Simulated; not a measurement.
## Angle-resolved view of bilayer SiS2

Aim: the bands that angle-resolved photoemission would see on bilayer SiS2, and the vacuum level.

Main program and level: unnamed code; DFT, PBEsol, plane-wave PAW, default files, scalar-relativistic.

This is a report of a sequence of runs, with most program output left out.

### Step 1. Starting point

Symmetry: P2_1/c, No. 14, monoclinic system. The conventional cell has a = 6.424 Å, b = 7.947 Å, c = 5.880 Å, α = 90.00°, β = 104.07°, γ = 90.00°. Nearest to S lie 2 Si at 2.13 to 2.14 Å. S has 2 Si at 2.13 to 2.14 Å nearest. Nearest to Si lie 4 S at 2.13 to 2.14 Å. Farther neighbours and most contacts between anions are not listed.

### Step 2. The crystal that the slab is cut from

The crystal itself, as given and without relaxation, is the reference for what the surface changes.

The input, input.yaml:

```yaml
crystal:
  lattice:
    - [6.4239786121, 0.0, 0.0]
    - [0.0, 7.94685621, 0.0]
    - [-1.4298059042, 0.0, 5.7030704257]
  atoms:
    - { symbol: S, position: [0.24226523, 0.35356499, 0.98416408] }
    - { symbol: S, position: [0.75773477, 0.85356499, 0.51583592] }
    - { symbol: S, position: [0.75773477, 0.64643501, 0.01583592] }
    - { symbol: S, position: [0.24226523, 0.14643501, 0.48416408] }
    - { symbol: S, position: [0.22138226, 0.89677765, 0.01437941] }
    - { symbol: S, position: [0.77861774, 0.39677765, 0.48562059] }
    - { symbol: S, position: [0.77861774, 0.10322235, 0.98562059] }
    - { symbol: S, position: [0.22138226, 0.60322235, 0.51437941] }
    - { symbol: Si, position: [0.11659341, 0.13546906, 0.11256878] }
    - { symbol: Si, position: [0.88340659, 0.63546906, 0.38743122] }
    - { symbol: Si, position: [0.88340659, 0.86453094, 0.88743122] }
    - { symbol: Si, position: [0.11659341, 0.36453094, 0.61256878] }
kpoints:
  mp_grid: { grid: [4, 4, 4] }
scf:
  occupations: { method: fermi_dirac, width: 0.02 }
  n_extra_bands: 4
hamiltonian:
  xc: pbesol
  pseudopotentials: { kind: paw }
output:
  forces: true
  stress: true
```

Launch:

```
$ dft run input.yaml --threads 8 --pin off --max-ram 20480MiB --backend cpu --events-out ev --progress --plain --runs-dir out
```

Wall time 2.1 s (8 threads of AMD EPYC 7B13 (Zen 3), shared host); peak memory 1.1 GiB; 15 s of CPU time.

This step gave:

- free energy: -9573.0741 eV
- Fermi energy: 4.227 eV
- gap by band count: 3.172 eV
- symmetry operations: 4
- pressure: 0.3772 GPa

The largest force, 0.21 eV/Å, shows that the atoms would still move at this level, mesh and basis.

### Step 3. Relaxing the atoms

System of this step: SiS2. The cell holds 24 atoms: 16 S and 8 Si. Cell: a = 7.947 Å, b = 5.880 Å, c = 24.250 Å, α = 90.0°, β = 90.0°, γ = 90.0°. It derives from SiS2. How the cell was made: sheets cut from a layered crystal; 2 sheets. Regions: L1, 4 atoms (4 S); L2, 2 atoms (2 Si); L3, 2 atoms (2 Si); rest, 16 atoms (12 S and 4 Si). Vacuum lies along c.

The cut or typed positions aren't at rest, and spectra shift with geometry, so the relaxation comes first. A dispersion term is on, which sets the spacing of the sheets.

The input, input.yaml:

```yaml
crystal:
  lattice:
    - [7.94685621, 0.0, 0.0]
    - [0.0, 5.879571175, 0.0]
    - [0.0, 0.0, 24.2503098854]
  atoms:
    - { symbol: S, position: [0.35356499, 0.388396521, 0.690725602] }
    - { symbol: S, position: [0.14643501, 0.888396521, 0.690725602] }
    - { symbol: S, position: [0.89677765, 0.424160435, 0.685359707] }
    - { symbol: S, position: [0.60322235, 0.924160435, 0.685359707] }
    - { symbol: Si, position: [0.13546906, 0.550192094, 0.658434134] }
    - { symbol: Si, position: [0.36453094, 0.050192094, 0.658434134] }
    - { symbol: Si, position: [0.63546906, 0.887012032, 0.598516608] }
    - { symbol: Si, position: [0.86453094, 0.387012032, 0.598516608] }
    - { symbol: S, position: [0.39677765, 0.013043691, 0.571591035] }
    - { symbol: S, position: [0.10322235, 0.513043691, 0.571591035] }
    - { symbol: S, position: [0.85356499, 0.048807605, 0.56622514] }
    - { symbol: S, position: [0.64643501, 0.548807605, 0.56622514] }
    - { symbol: S, position: [0.35356499, 0.65409549, 0.43377486] }
    - { symbol: S, position: [0.14643501, 0.15409549, 0.43377486] }
    - { symbol: S, position: [0.89677765, 0.689859403, 0.428408965] }
    - { symbol: S, position: [0.60322235, 0.189859403, 0.428408965] }
    - { symbol: Si, position: [0.13546906, 0.815891063, 0.401483392] }
    - { symbol: Si, position: [0.36453094, 0.315891063, 0.401483392] }
    - { symbol: Si, position: [0.63546906, 0.152711, 0.341565866] }
    - { symbol: Si, position: [0.86453094, 0.652711, 0.341565866] }
    - { symbol: S, position: [0.39677765, 0.27874266, 0.314640293] }
    - { symbol: S, position: [0.10322235, 0.77874266, 0.314640293] }
    - { symbol: S, position: [0.85356499, 0.314506573, 0.309274398] }
    - { symbol: S, position: [0.64643501, 0.814506573, 0.309274398] }
kpoints:
  mp_grid: { grid: [4, 4, 1] }
scf:
  occupations: { method: fermi_dirac, width: 0.02 }
  n_extra_bands: 18
hamiltonian:
  xc: pbesol
  pseudopotentials: { kind: paw }
  dispersion: d3bj
output:
  forces: true
  write_potential: true
  volumetric_format: []
relax:
  f_tol: 0.03
  max_steps: 45
  cell: { fix: [c, alpha, beta] }
```

Elapsed: 51 s, on 8 threads; peak memory 4.5 GiB.

Step by step:

```
step  energy less that of the first step (eV)  largest force component (eV/Å)  pressure (GPa)  volume (Å³)
   1                                   0.0000                          0.2012           -0.34      1133.07
   2                                  -0.2566                          0.1847           -0.14      1080.23
   3                                  -0.2839                          0.1479            0.07      1070.74
   4                                  -0.3372                          0.0532            0.00      1067.19
   5                                  -0.3426                          0.0332            0.01      1062.56
   6                                  -0.3475                          0.0209            0.01      1056.08
   7                                  -0.3494                          0.0191            0.00      1050.57
   8                                  -0.3500                          0.0241           -0.01      1048.07
  9*                                  -0.3481                          0.0241           -0.01      1048.07
```

Relaxation steps marked * repeat the geometry before them on a plane-wave basis chosen anew for their cell, so energy and pressure can jump there.

Forces are held to the 4 operations that the run works with; a distortion that breaks them can't arise in this run.

```
cell as run  before  after  change
      a (Å)   7.947  7.473  -6.0 %
      b (Å)   5.880  5.783  -1.6 %
```

The atoms that moved most (Å, along periodic axes as changes of fractional coordinates times the final cell, across vacuum about the mean position):

```
atom      dx      dy      dz  length
 S11   0.117  -0.133  -0.255   0.310
 S12  -0.117  -0.133  -0.255   0.310
 S14  -0.117   0.133   0.255   0.310
 S13   0.117   0.133   0.255   0.310
  S4   0.096  -0.105  -0.220   0.262
  S3  -0.096  -0.105  -0.220   0.262
 S21  -0.096   0.105   0.220   0.262
 S22   0.096   0.105   0.220   0.262
```

Numbers from this step:

| Property | Result |
| --- | --- |
| free energy | -19150.4693 eV |
| Fermi energy | 0.1728 eV |
| pressure | -0.01316 GPa |
| gap on the k-mesh | 2.979 eV |
| ionisation potential, upper face | 6.438 eV |
| upper vacuum level less the lowest empty level (Kohn–Sham affinity) | 3.458 eV |
| ionisation potential, lower face | 6.438 eV |

The relaxation ends with a largest force component of 0.024 eV/Å.

### Step 4. Layer-resolved bands, DOS and potential

This is the main run. States are solved along the surface zone's path and weighed by where they lie along the normal, since photoemission sees the top layers.

The input, input.yaml:

```yaml
crystal:
  lattice:
    - [7.4728620158, 0.0, 0.0]
    - [0.0, 5.7834332714, 0.0]
    - [0.0, 0.0, 24.2503098854]
  atoms:
    - { symbol: S, position: [0.3682983321, 0.3916719159, 0.6857754391] }
    - { symbol: S, position: [0.1317016679, 0.8916719159, 0.6857754391] }
    - { symbol: S, position: [0.8839085818, 0.4060148832, 0.6762990961] }
    - { symbol: S, position: [0.6160914182, 0.9060148832, 0.6762990961] }
    - { symbol: Si, position: [0.1353281214, 0.5505558436, 0.6522150349] }
    - { symbol: Si, position: [0.3646718786, 0.0505558436, 0.6522150349] }
    - { symbol: Si, position: [0.6356076573, 0.8677958522, 0.5888846814] }
    - { symbol: Si, position: [0.8643923427, 0.3677958522, 0.5888846814] }
    - { symbol: S, position: [0.3842710446, 0.0123780523, 0.5647046865] }
    - { symbol: S, position: [0.1157289554, 0.5123780523, 0.5647046865] }
    - { symbol: S, position: [0.8692454294, 0.025860371, 0.5557185696] }
    - { symbol: S, position: [0.6307545706, 0.525860371, 0.5557185696] }
    - { symbol: S, position: [0.3692454294, 0.6770427235, 0.4442814304] }
    - { symbol: S, position: [0.1307545706, 0.1770427235, 0.4442814304] }
    - { symbol: S, position: [0.8842710446, 0.6905250422, 0.4352953135] }
    - { symbol: S, position: [0.6157289554, 0.1905250422, 0.4352953135] }
    - { symbol: Si, position: [0.1356076573, 0.8351072423, 0.4111153186] }
    - { symbol: Si, position: [0.3643923427, 0.3351072423, 0.4111153186] }
    - { symbol: Si, position: [0.6353281214, 0.1523472509, 0.3477849651] }
    - { symbol: Si, position: [0.8646718786, 0.6523472509, 0.3477849651] }
    - { symbol: S, position: [0.3839085818, 0.2968882113, 0.3237009039] }
    - { symbol: S, position: [0.1160914182, 0.7968882113, 0.3237009039] }
    - { symbol: S, position: [0.8682983321, 0.3112311786, 0.3142245609] }
    - { symbol: S, position: [0.6317016679, 0.8112311786, 0.3142245609] }
kpoints:
  mp_grid: { grid: [4, 6, 1] }
scf:
  occupations: { method: fermi_dirac, width: 0.02 }
  n_extra_bands: 28
hamiltonian:
  xc: pbesol
  pseudopotentials: { kind: paw }
output:
  forces: true
  write_potential: true
  volumetric_format: []
  dos:
    projected:
      site_lists:
        layer_1: [2, 3, 0, 1]
        layer_2: [4, 5]
        layer_3: [6, 7]
        other_layers: [8, 9, 10, 11, 12, 13, 14, 15, 16, 17, 18, 19, 20, 21, 22, 23]
    de: 0.05
    e_range: [-30, 12]
    method: { smearing: { sigma: 0.12, scheme: gaussian } }
  eigenstates:
    kpoints:
      - [0.5, 0.0, 0.0]
      - [0.4375, 0.0, 0.0]
      - [0.375, 0.0, 0.0]
      - [0.3125, 0.0, 0.0]
      - [0.25, 0.0, 0.0]
      - [0.1875, 0.0, 0.0]
      # [... 28 more points ...]
      - [0.5, 0.1, 0.0]
      - [0.5, 0.05, 0.0]
    e_range: [-8.0, 6.0]
    unfold:
      supercell_matrix: [[1, 0, 0], [0, 1, 0], [0, 0, 1]]
      layers:
        axis: 3
        edges: [0.149278, 0.423204, 0.423304, 0.576693, 0.576793, 0.85072]
```

Elapsed: 34 s, on 8 threads; peak memory 5.2 GiB; 4.4 min of CPU time.

Numbers from this step:

```yaml
free_energy: -19145.9212 eV
fermi_energy: 0.1931 eV
gap_on_the_k_mesh: 2.931 eV
zero_of_energy: valence-band maximum
share_of_occupied_states_in_no_projected_shell: 0.0159 of the occupied states in the window
ionisation_potential_upper_face: 6.390 eV
ionisation_potential_lower_face: 6.390 eV
```

A(k,E), total over k along the path and E. Zero: valence-band maximum.

Ten even steps from '_' (0.2 eV⁻¹) to '@' (14.0 eV⁻¹), each cell a mean:
```
****####%%%%########******####****++++++******############**++++++++++++**
%%##**++++++++++++++++++++++++++++********++++================++****####%%
++++++++++++++======++++++++++++++++====++++++++++==----++++++++======++++
----====++++================--------------::::--++%%@@@@##********++==----
::::......::--------------==++++====--====++++++--..........::::::::::::::
____________............______..::::----::..______________________________
__________________________________________________________________________
__________________________________________________________________________
__________________________________________________________________________
__________________________________________________________________________
........::::--------::::......::::--------------================--::......
%%%%%%%%%%%%%%%%%%%%@@@@@@@@@@@@%%%%%%%%%%####****++++++++++++++**##%%%%%%
++++++++****++++++++++++++++++====--------====++************++++++++++++++
%%%%####**++==========++++++++****++++++++++====--------====++++**##%%%%%%
++++++++****############**********####################%%%%%%%%####**++++++
::::----================++++++++++++++++++************++++====----::::::::
++++==--::............::::----==============--::..........::--==++++**++++
++++++++++++++========++++====----========++++**##%%%%%%%%####**++++++++++
::::--====++**######**++==========--------------------------------::::::::
======----::::......::::::::::::..::::............::::::::::::------======
--------------::::::::........________________..........::::--------------
__________......::::::::----------========----------::::::....____________
```
Columns: k along the path (Å⁻¹) from 0 to 1.93; rows upwards: E (eV) from -6.22 to 5.83.

A(k,E), top over k along the path and E. Zero: valence-band maximum.

Ten even steps from '_' (0.07 eV⁻¹) to '@' (4.92 eV⁻¹), each cell a mean:
```
****##%%%%%%%%##################****++++******##%%%%%%%%##**++++++++++****
%%##**++++++++++++++++**++++++++++********++++================++****####%%
++++++++++++++++==++++++++++++++++++======++++++++==----++++++++======++++
----====++++================--------------::::--++%%@@@@####******++==----
::::......::--------------==++++====----==++++++--..........::::::::::::::
____________............______..::::----::..______________________________
__________________________________________________________________________
__________________________________________________________________________
__________________________________________________________________________
__________________________________________________________________________
..........::::------::..........::::------------------------------::......
%%%%################%%%%@@@@@@%%%%##########**++++++++++++++++++****####%%
++++++++**++++++++++++++++++====----------====++++******++++++++++++++++++
######**++++==============++++**++++++++++++====----------====++**########
++++++++****##########******++++**######******##################****++++++
::::------================++++++++++++++++++******++++++++====--::::::::::
++++==--::............::::----==============--::..........::--==++++++++++
++++++++++++++======++++++====----========++++**##%%%%%%%%####**++++++++++
::::--====++**######**++==========------------------------------::::::::::
====----::::..........::::::::..........................::::::------======
------------::::::::::......____________________........::::--------------
__________........::::::--------------------------::::::::....____________
```
Columns: k along the path (Å⁻¹) from 0 to 1.93; rows upwards: E (eV) from -6.22 to 5.83.

A(k,E), middle over k along the path and E. Zero: valence-band maximum.

Ten even steps from '0' (0.07 eV⁻¹) to '9' (4.81 eV⁻¹), each cell a mean:
```
4455555555555555444445555665544344444
6554443444444444445554433333333445566
4454444434444445544444444322444444444
2234444444444333223222234788655554322
1111112222223344433344543111111111111
0000000111100001122211000000000000000
0000000000000000000000000000000000000
0000000000000000000000000000000000000
0000000000000000000000000000000000000
0000000000000000000000000000000000000
1111122333221112233333334444444432111
8888888888999999888887766555555567888
4555555444455554433334456666655544444
8877654444455555555555443333344567788
5555667777766655677766667777787776555
2223344444445555555555666665544322222
5543211111122233444444321111112345555
5555544433444333334444456666666544455
2233456666544444432223333333322222222
4433221111122221111111111112222233344
3333332222111110000000011111223333333
0000111112223333344444333332211000000
```
Columns: k along the path (Å⁻¹) from 0 to 1.93; rows upwards: E (eV) from -6.22 to 5.83.

Peaks of A(k,E) at the labelled points: for each region the eleven nearest the zero at most, each over 6 % of that point's highest, and the highest may be left out; weight and spread sum the levels within three half widths or 0.3 eV, so near peaks share levels. Peaks of the spectral function, the first 40 of 132 rows:

```
point  weight on  E (eV)  A (1/eV)  weight near the peak  rms spread of levels (eV)
    X      total    -3.9     9.378                     4                      0.086
    X      total    -3.5     13.54                     4                      0.026
    X      total   -3.16     9.009                     4                      0.114
    X      total   -2.94     8.412                     4                      0.114
    X      total    -2.2     8.466                     2                          0
    X      total   -1.82     19.17                     8                      0.071
    X      total   -1.46      9.55                     6                      0.131
    X      total   -0.68     17.88                    10                      0.154
    X      total    -0.4     12.45                     8                      0.152
    X      total    3.52      7.02                     2                          0
    X      total       4     7.881                     2                          0
    X        top    -3.9     3.207                 1.366                      0.086
    X        top    -3.5     4.661                 1.381                      0.026
    X        top   -3.16     3.019                 1.379                      0.114
    X        top   -2.94     2.981                 1.379                      0.114
    X        top    -2.2      2.79                 0.655                          0
    X        top   -1.82     6.386                 2.673                      0.072
    X        top   -1.46     2.997                 1.925                      0.128
    X        top   -0.68     5.921                  3.31                      0.151
    X        top   -0.38     3.853                  2.02                      0.141
    X        top    3.52     2.467                 0.702                          0
    X        top       4      2.84                 0.723                          0
    X     middle    -3.9     2.959                 1.265                      0.086
    X     middle    -3.5     4.214                 1.236                      0.025
    X     middle   -3.16     2.965                 1.241                      0.114
    X     middle   -2.94     2.446                 1.241                      0.114
    X     middle    -2.2     2.882                 0.688                          0
    X     middle   -1.82     6.386                 2.649                       0.07
    X     middle   -1.46     3.551                 2.146                      0.135
    X     middle    -0.7     6.039                 3.373                      0.155
    X     middle   -0.42     4.771                 2.782                      0.149
    X     middle    3.52     2.083                 0.596                          0
    X     middle       4     2.195                 0.554                          0
    Γ      total    -3.9     6.549                     4                      0.189
    Γ      total   -3.72      9.04                     4                      0.114
    Γ      total   -2.54     11.86                     6                      0.111
    Γ      total   -2.34     12.21                     9                      0.182
    Γ      total   -2.12      13.1                     7                      0.145
    Γ      total   -1.62      9.08                     3                      0.074
    Γ      total   -0.98     11.16                     4                      0.063
```

The DOS has structure finer than the step of the table below, so its rows give means over 1 eV, whole bins alone (the curve runs from -16.3 to 5.91 eV). Peaks (eV: height): total -12.0: 32.7, -2.0: 24.4, -0.4: 25.9, 5.7: 22.2; S 3p -3.9: 11.4, -3.5: 11.9, -2.0: 20.6, -0.4: 24.4; S 3s -13.9: 5.73, -12.0: 24.1, -5.8: 3.76; Si 3p -12.0: 7.81, -4.7: 5.45, 5.2: 7.71, 5.7: 8.49; Si 3s -13.9: 3.36, -7.3: 2.66, -6.9: 3.51, 4.2: 4.60.

DOS against E, zero at the valence-band maximum; means over each step; values in states/eV/cell:

```
E (eV)  total     S 3p    S 3s    Si 3p   Si 3s
   -15  0.116  0.00651  0.0628  0.00262  0.0429
   -14   7.50    0.580    3.93    0.582    2.36
   -13   5.71    0.267    3.48     1.04   0.889
   -12   18.3    0.268    13.6     4.11   0.219
   -11  0.423  0.00534   0.337   0.0772  3.9e-4
   -10      0        0       0        0       0
    -9      0        0       0        0       0
    -8   1.67    0.737  0.0728   0.0736   0.768
    -7   5.87     2.59   0.738    0.353    2.12
    -6   7.00     3.29    1.78    0.494    1.34
    -5   7.21     4.07   0.860     1.89   0.270
    -4   14.0     8.66   0.781     4.12   0.209
    -3   11.5     8.16   0.606     2.36   0.139
    -2   19.7     16.5   0.852     1.85   0.102
    -1   17.1     15.7   0.329    0.557  0.0754
     0   12.0     11.3  0.0855    0.215  0.0381
     1      0        0       0        0       0
     2      0        0       0        0       0
     3   4.00     1.08   0.267     1.41   0.630
     4   15.0     5.12   0.719     3.44    3.34
     5   16.3     4.54   0.941     5.87    1.27
```

[end of part 1 of 3]

[Logs are printed without paths, hosts, clocks, repeated set-up lines and the standing remarks that a program may print on its own settings, such as how far it seeks lower states.]

[Hosts, paths, dates, database ids (printed as entryN), source tags and the programs' standing remarks are cut or masked in the printed files.]

[Maps of the electrostatic potential energy from the program leave out the sawtooth potential of an applied field or a dipole correction, so their vacuum need not be flat; work functions include it.]
